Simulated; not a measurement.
# Cost against accuracy in the optics of WS2 (Tungstenite)

How far do the settings move the optical read-outs of WS2 (Tungstenite)? The cell comes from an older database entry, whose edges can differ from later determinations, mostly by under a per cent.

Method: DFT, PBE, plane-wave PAW, default files, scalar-relativistic, independent-particle optical response without local fields.

The database entry behind the starting cell differs from later determinations by our own check (an axis about 1.4 % long against later determinations), so it need not match the best structure at ambient conditions.

### Step 1. Starting point

The structure is hexagonal, space group P6_3/mmc (No. 194). Conventional cell: a = 3.180 Å, b = 3.180 Å, c = 12.500 Å, α = 90.00°, β = 90.00°, γ = 120.00°. Nearest to W lie 6 S at 2.41 Å. Nearest to S lie 3 W at 2.41 Å. Farther neighbours and most contacts between anions are not listed.

### Step 2. Spectrum

With the density converged, the vertical transitions are summed over the zone.

input.yaml

```yaml
crystal:
  lattice:
    - [3.18, 0.0, 0.0]
    - [-1.59, 2.753960784, 0.0]
    - [0.0, 0.0, 12.5]
  atoms:
    - { symbol: W, position: [0.6666666667, 0.3333333333, 0.75] }
    - { symbol: W, position: [0.3333333333, 0.6666666667, 0.25] }
    - { symbol: S, position: [0.6666666667, 0.3333333333, 0.375] }
    - { symbol: S, position: [0.3333333333, 0.6666666667, 0.875] }
    - { symbol: S, position: [0.6666666667, 0.3333333333, 0.125] }
    - { symbol: S, position: [0.3333333333, 0.6666666667, 0.625] }
kpoints:
  mp_grid: { grid: [8, 8, 2] }
scf:
  occupations: { method: fixed }
hamiltonian:
  xc: pbe
  pseudopotentials: { kind: paw }
output:
  optics:
    e_range: [0, 20]
    de: 0.05
    sigma: 0.1
    nscf_kmesh: { grid: [9, 9, 2] }
    bands: { spectra_wanted_up_to: 20 }
```

Command:

```bash
dft run input.yaml --threads 4 --pin off --max-ram 8192MiB --backend cpu --events-out ev --progress --plain --runs-dir out
```

Numbers of over 12 decimals in the logs are rounded to 6 here.

The log of the run:

```text
[...]
Crystal: 6 atoms, lattice volume = 109.470 Å³
Basis set: ecut = 420 eV, 2129 PW (Γ)
Bands: 32, of which v1, the nominal top of the filled ones, is band 26 counted from 1 (25 counted from 0)
[...]
Space group: P63/mmc (ITA 194), of the structure as read, at distance tolerance 4.8e-5 Å
k-points: 20 of 128
[...]
preconditioner: auto → Resta (q_TF=auto, 2.410 Å⁻¹)  ε∞=7.5  [insulator: Δε(μ)=1.181 eV  Ē_g=8.379 eV  n_scr=26 (ndim 8)  ℏωp=21.3 eV  f_vac=0.025  ε∞_Penn≈7.5]
[...]
SCF 1 converged in 9 iterations: F = -24382.799854 eV  dr2 = 1.34e-12
[...]
SCF converged after 9 iterations
Free energy (F): -24382.799854 eV
[...]
Fermi energy:    11.265547 eV
[...]
(head of the table of spectra)
# eps_inf(xx yy zz) = 14.432562 14.432562 8.834802
# eps_inf_bands = all
# eps_inf_summed_bands(xx yy zz) = 14.393659 14.393659 8.800562
# eps_inf_completed(xx yy zz) = 14.432562 14.432562 8.834802
# k_sum = mesh_cells
# eps2_relative_error = 0.0006
# eps_inf_relative_error = 0.0038
# f_sum_n_eff(xx yy zz) = 43.332157 43.332157 43.782645 of n_electrons = 52.000000
# f_sum_n_eff_momentum_only(xx yy zz) = 45.120255 45.120255 45.395779
# n_bands = 76
# n_bands_set_by = photon_energy
# valid_up_to_ev = 24.601337
# evaluated_top_ev = 101.450000
# all_electron_strengths = true
# band_completion = completed
# lanczos_steps = 10
# wanted_up_to_ev = 20.000000
# change_inside_cells = 0.0026 (estimated)
```

Run time: 71 s. Hardware: 4 threads of Arm Neoverse V1, shared host; peak memory 1.2 GiB; 4.6 min of CPU time.

Numbers from this step:

```
electronic dielectric constant ε∞, mean over x, y and z (by symmetry where fewer were run)                                                          : 12.57
absorption onset, first axis (α over 10⁴ cm⁻¹, or the direct gap if that lies higher)                                                               : 1.739 eV
main peak of Im epsilon, first axis                                                                                                                 : 2.733 eV
photocurrent from vertical transitions in a film 500 nm thick on a perfect mirror (two passes), AM1.5G, no front reflection, all carriers collected : 21.35 mA/cm²
least direct gap on the mesh                                                                                                                        : 1.739 eV
bands summed                                                                                                                                        : 76
spectra valid up to                                                                                                                                 : 24.60 eV
program's estimate of the k-sum error in Im epsilon                                                                                                 : 0.06 %
electrons in the f-sum                                                                                                                              : 43.33
```

Table of Im ε by photon energy; read off at these points:

| photon energy (eV) | E ∥ x or y | E ∥ z |
| --- | --- | --- |
| 1.50 | 5.3e-4 | 0 |
| 2.00 | 6.93 | 0.00365 |
| 2.50 | 14.1 | 0.624 |
| 2.75 | 23.4 | 2.71 |
| 3.00 | 20.4 | 4.20 |
| 3.50 | 17.1 | 3.84 |
| 4.00 | 9.41 | 3.57 |
| 4.50 | 15.5 | 7.20 |
| 4.60 | 16.6 | 6.21 |
| 5.00 | 13.3 | 10.4 |
| 5.50 | 10.5 | 13.5 |
| 6.00 | 10.8 | 20.0 |
| 6.10 | 10.3 | 21.1 |
| 6.50 | 8.94 | 11.5 |
| 7.00 | 6.91 | 6.86 |
| 7.50 | 5.89 | 6.05 |
| 8.00 | 4.07 | 7.80 |
| 8.50 | 4.80 | 10.4 |
| 8.80 | 4.04 | 12.6 |
| 9.00 | 3.81 | 12.3 |
| 9.50 | 4.56 | 7.93 |
| 10.00 | 4.38 | 7.98 |
| 10.50 | 3.78 | 5.29 |
| 11.00 | 4.19 | 4.17 |
| 11.50 | 4.53 | 3.78 |
| 12.00 | 2.99 | 2.74 |
| 12.50 | 2.97 | 2.10 |
| 13.00 | 2.70 | 1.76 |
| 13.50 | 2.26 | 1.65 |
| 14.00 | 2.36 | 2.22 |
| 14.50 | 1.89 | 2.28 |
| 15.00 | 1.41 | 1.52 |
| 15.50 | 1.38 | 1.32 |
| 16.00 | 1.43 | 1.02 |
| 16.50 | 0.957 | 0.568 |
| 17.00 | 0.776 | 0.592 |
| 17.50 | 0.730 | 0.479 |
| 18.00 | 0.586 | 0.418 |
| 18.50 | 0.506 | 0.349 |
| 19.00 | 0.366 | 0.387 |
| 19.50 | 0.312 | 0.353 |
| 20.00 | 0.253 | 0.255 |

The most distinct maxima of the Im ε (E ∥ x or y) lie at 2.75 and 4.60 eV, the highest at 2.75 eV. 

### Step 3. Spin-orbit coupling

Does spin-orbit coupling matter here? It needs spinor wave functions, so it costs several times more.

This step: DFT, PBE, plane-wave PAW, default files, with spin-orbit coupling, independent-particle optical response without local fields.

Changes to input.yaml since step 2:

```diff
@@ -18,3 +18,6 @@
   xc: pbe
-  pseudopotentials: { kind: paw }
+  pseudopotentials: { kind: paw_fr }
+magnetization:
+  noncollinear: true
+  spin_orbit: true
 output:
```

The log of the run:

```text
Engine: dft, aarch64-unknown-linux-gnu
Pseudopotentials: kind: paw_fr
Pseudopotential: W, paw_fr, valence charge 14, recommended cutoff 420 eV (normal), W.paw#standard-fr
Pseudopotential: S, paw_fr, valence charge 6, recommended cutoff 420 eV (normal), S.paw#standard-fr
Functional definition: PBE
  parameter kappa = 0.804
  parameter beta = 0.066725
  exchange = pbe_x(kappa = kappa, mu = beta*pi^2/3)
  correlation = pbe_c(beta = beta)
non-collinear run that drives no moment, with spin-orbit: no starting moment large enough to seed its density (crystal.atoms[].spin), no starting occupations that ask for one, no magnetisation constraint and no magnetic field, so the semilocal B_xc is pinned to zero
Crystal: 6 atoms, lattice volume = 109.470 Å³
Basis set: ecut = 420 eV, 2129 PW (Γ)
Bands: 64, of which v1, the nominal top of the filled ones, is band 52 counted from 1 (51 counted from 0)
Symmetry: 24 space group operations + 24 with time reversal
Magnetic group: BNS 194.264 (UNI 1494), of the structure as read, at distance tolerance 4.8e-5 Å
k-points: 20 of 128
Projection manifold: j_resolved (fully-relativistic pseudo-atomic orbitals)
Non-local potential: W, projectors of the file, l = 0: 3, l = 1: 4, l = 2: 4, l = 3: 2
Non-local potential: S, projectors of the file, l = 0: 2, l = 1: 4, l = 2: 4
PAW form: soft (Blöchl's): semilocal exchange-correlation on the pseudo side does not see the compensation charge
PAW one-centre angular grid: W, 590 points (default); XC on 64 Gauss nodes
PAW one-centre angular grid: S, 110 points (default); XC on 64 Gauss nodes
Initial density: superposition of atomic densities (chi_scale 0.1, normalization cell, long waves kept (reshape's long-wave potential 0.03 eV rms))
Initial wavefunctions: pseudopotential atomic-orbital guess
Functional: x = pbe(κ = 0.804, μ = 0.219515), c = pbe(β = 0.066725)
SCF iter   1: F=—  HF=-24432.774552 eV  |F-HF|=—  |Δ(HF+E_count)|=         —  Δρ=4.07e-2  dr2=2.76e0  dr2_m=0.00e0 (ungated)  ethr=3.10e-3  |M|=0.00e0 ∫|m|=0.00e0 μB  |m|>n=0.0e0 m-floor=0.0e0 τ_xc=0.0e0  β_m=0.30  ⟨swp⟩=4.9  Hψ=2771  notcnv=0  defer=128
preconditioner: auto → Resta (q_TF=auto, 2.410 Å⁻¹)  ε∞=7.2  [insulator: Δε(μ)=1.081 eV  Ē_g=8.544 eV  n_scr=26 (ndim 8)  ℏωp=21.3 eV  f_vac=0.004  ε∞_Penn≈7.2]
spin=Noncollinear: Resta preconditioning applied to the charge; magnetization (m_x, m_y, m_z) channels mix plain (no charge-response kernel on spin).
SCF iter   2: F=—  HF=-24432.402285 eV  |F-HF|=—  |Δ(HF+E_count)|=   3.72e-1  Δρ=2.99e-2  dr2=1.55e0  dr2_m=0.00e0 (ungated)  ethr=3.10e-3  |M|=0.00e0 ∫|m|=0.00e0 μB  |m|>n=0.0e0 m-floor=0.0e0 τ_xc=0.0e0  β_m=0.65  ⟨swp⟩=1.1  Hψ=744  notcnv=0  defer=128
SCF iter   3: F=—  HF=-24432.011394 eV  |F-HF|=—  |Δ(HF+E_count)|=   3.91e-1  Δρ=5.80e-3  dr2=4.91e-2  dr2_m=0.00e0 (ungated)  ethr=2.98e-3  |M|=0.00e0 ∫|m|=0.00e0 μB  |m|>n=0.0e0 m-floor=0.0e0 τ_xc=0.0e0  β_m=0.72  ⟨swp⟩=2.6  Hψ=968  notcnv=0  defer=134
SCF iter   4: F=—  HF=-24432.009667 eV  |F-HF|=—  |Δ(HF+E_count)|=   1.73e-3  Δρ=2.47e-3  dr2=1.48e-2  dr2_m=0.00e0 (ungated)  ethr=9.44e-5  |M|=0.00e0 ∫|m|=0.00e0 μB  |m|>n=0.0e0 m-floor=0.0e0 τ_xc=0.0e0  β_m=0.84  ⟨swp⟩=2.3  Hψ=1015  notcnv=0  defer=156
SCF iter   5: F=—  HF=-24432.011498 eV  |F-HF|=—  |Δ(HF+E_count)|=   1.83e-3  Δρ=7.32e-4  dr2=1.76e-3  dr2_m=0.00e0 (ungated)  ethr=2.84e-5  |M|=0.00e0 ∫|m|=0.00e0 μB  |m|>n=0.0e0 m-floor=0.0e0 τ_xc=0.0e0  β_m=0.92  ⟨swp⟩=2.0  Hψ=893  notcnv=0  defer=160
SCF iter   6: F=—  HF=-24432.011798 eV  |F-HF|=—  |Δ(HF+E_count)|=   3.01e-4  Δρ=2.17e-4  dr2=7.70e-5  dr2_m=0.00e0 (ungated)  ethr=3.39e-6  |M|=0.00e0 ∫|m|=0.00e0 μB  |m|>n=0.0e0 m-floor=0.0e0 τ_xc=0.0e0  β_m=0.96  ⟨swp⟩=2.0  Hψ=928  notcnv=0  defer=160
SCF iter   7: F=—  HF=-24432.011943 eV  |F-HF|=—  |Δ(HF+E_count)|=   1.45e-4  Δρ=5.09e-5  dr2=3.84e-6  dr2_m=0.00e0 (ungated)  ethr=1.48e-7  |M|=0.00e0 ∫|m|=0.00e0 μB  |m|>n=0.0e0 m-floor=0.0e0 τ_xc=0.0e0  β_m=0.98  ⟨swp⟩=2.0  Hψ=957  notcnv=0  defer=116
SCF iter   8: F=—  HF=-24432.011869 eV  |F-HF|=—  |Δ(HF+E_count)|=   7.44e-5  Δρ=1.10e-5  dr2=2.21e-7  dr2_m=0.00e0 (ungated)  ethr=7.39e-9  |M|=0.00e0 ∫|m|=0.00e0 μB  |m|>n=0.0e0 m-floor=0.0e0 τ_xc=0.0e0  β_m=0.99  ⟨swp⟩=2.1  Hψ=962  notcnv=0  defer=106
SCF iter   9: F=—  HF=-24432.011869 eV  |F-HF|=—  |Δ(HF+E_count)|=   2.65e-7  Δρ=1.45e-6  dr2=2.45e-9  dr2_m=0.00e0 (ungated)  ethr=4.26e-10  |M|=0.00e0 ∫|m|=0.00e0 μB  |m|>n=0.0e0 m-floor=0.0e0 τ_xc=0.0e0  β_m=1.00  ⟨swp⟩=2.0  Hψ=928  notcnv=0  defer=108
SCF iter  10: F=—  HF=-24432.011869 eV  |F-HF|=—  |Δ(HF+E_count)|=   5.53e-9  Δρ=3.02e-7  dr2=1.29e-10  dr2_m=0.00e0 (ungated)  ethr=4.70e-12  |M|=0.00e0 ∫|m|=0.00e0 μB  |m|>n=0.0e0 m-floor=0.0e0 τ_xc=0.0e0  β_m=1.00  ⟨swp⟩=2.5  Hψ=1209  notcnv=0  defer=108
SCF iter  11: F=—  HF=-24432.011869 eV  |F-HF|=—  |Δ(HF+E_count)|=  1.09e-10  Δρ=7.50e-8  dr2=1.13e-11  dr2_m=0.00e0 (ungated)  ethr=1.00e-12  |M|=0.00e0 ∫|m|=0.00e0 μB  |m|>n=0.0e0 m-floor=0.0e0 τ_xc=0.0e0  β_m=1.00  ⟨swp⟩=11.2  Hψ=2548  notcnv=0
SCF iter  12: F=-24432.011869 eV  HF=-24432.011869 eV  |F-HF|=7.28e-12  |Δ(HF+E_count)|=    0.00e0  Δρ=1.86e-8  dr2=5.99e-13  dr2_m=0.00e0 (ungated)  ethr=1.00e-12  |M|=0.00e0 ∫|m|=0.00e0 μB  |m|>n=0.0e0 m-floor=0.0e0 τ_xc=0.0e0  ⟨swp⟩=2.0  Hψ=1153  notcnv=0
SCF 1 converged in 12 iterations: F = -24432.011869 eV  dr2 = 5.99e-13
[...]
NSCF: frozen V_eff on 24 k-points
```

Wall time 18 min (4 threads); peak memory 3.1 GiB.

In the SCF lines HF is the Harris–Foulkes energy and dr2 the Hartree energy of the density residual, in eV; the loop may stop once dr2 is under the threshold and the program's other checks hold. Hψ counts applications of the Hamiltonian.

The run was cut off at the time limit after its SCF cycle had converged; no result of it is taken.

### Step 4. Results

| Item | Value |
| --- | --- |
| electronic dielectric constant ε∞, mean over x, y and z (by symmetry where fewer were run) (independent particles) | 12.6 |
| absorption onset, first axis (α over 10⁴ cm⁻¹, or the direct gap if that lies higher) | 1.74 eV |
| main peak of Im epsilon, first axis | 2.73 eV |
| photocurrent from vertical transitions in a film 500 nm thick on a perfect mirror (two passes), AM1.5G, no front reflection, all carriers collected | 21.4 mA/cm² |

In words: Lines 0.1 eV wide carry a tail of absorption under the direct gap, past the threshold already at 1.68 eV. Excitons and phonon-assisted transitions are missing, and so are local fields; PBE gaps are as a rule too small, which pulls the onset down and ε∞ up. In the base run ε includes the program's bounded estimate of what the bands above those summed add. Spin-orbit coupling is left out of the base run although heavy atoms are present. Besides steps told in other documents, this task had 1 step that ran out of time; those not told in a step above aren't shown.

[Logs are printed without paths, hosts, clocks, repeated set-up lines and the standing remarks that a program may print on its own settings, such as how far it seeks lower states.]

[Hosts, paths, dates, database ids (printed as entryN), source tags and the programs' standing remarks are cut or masked in the printed files.]
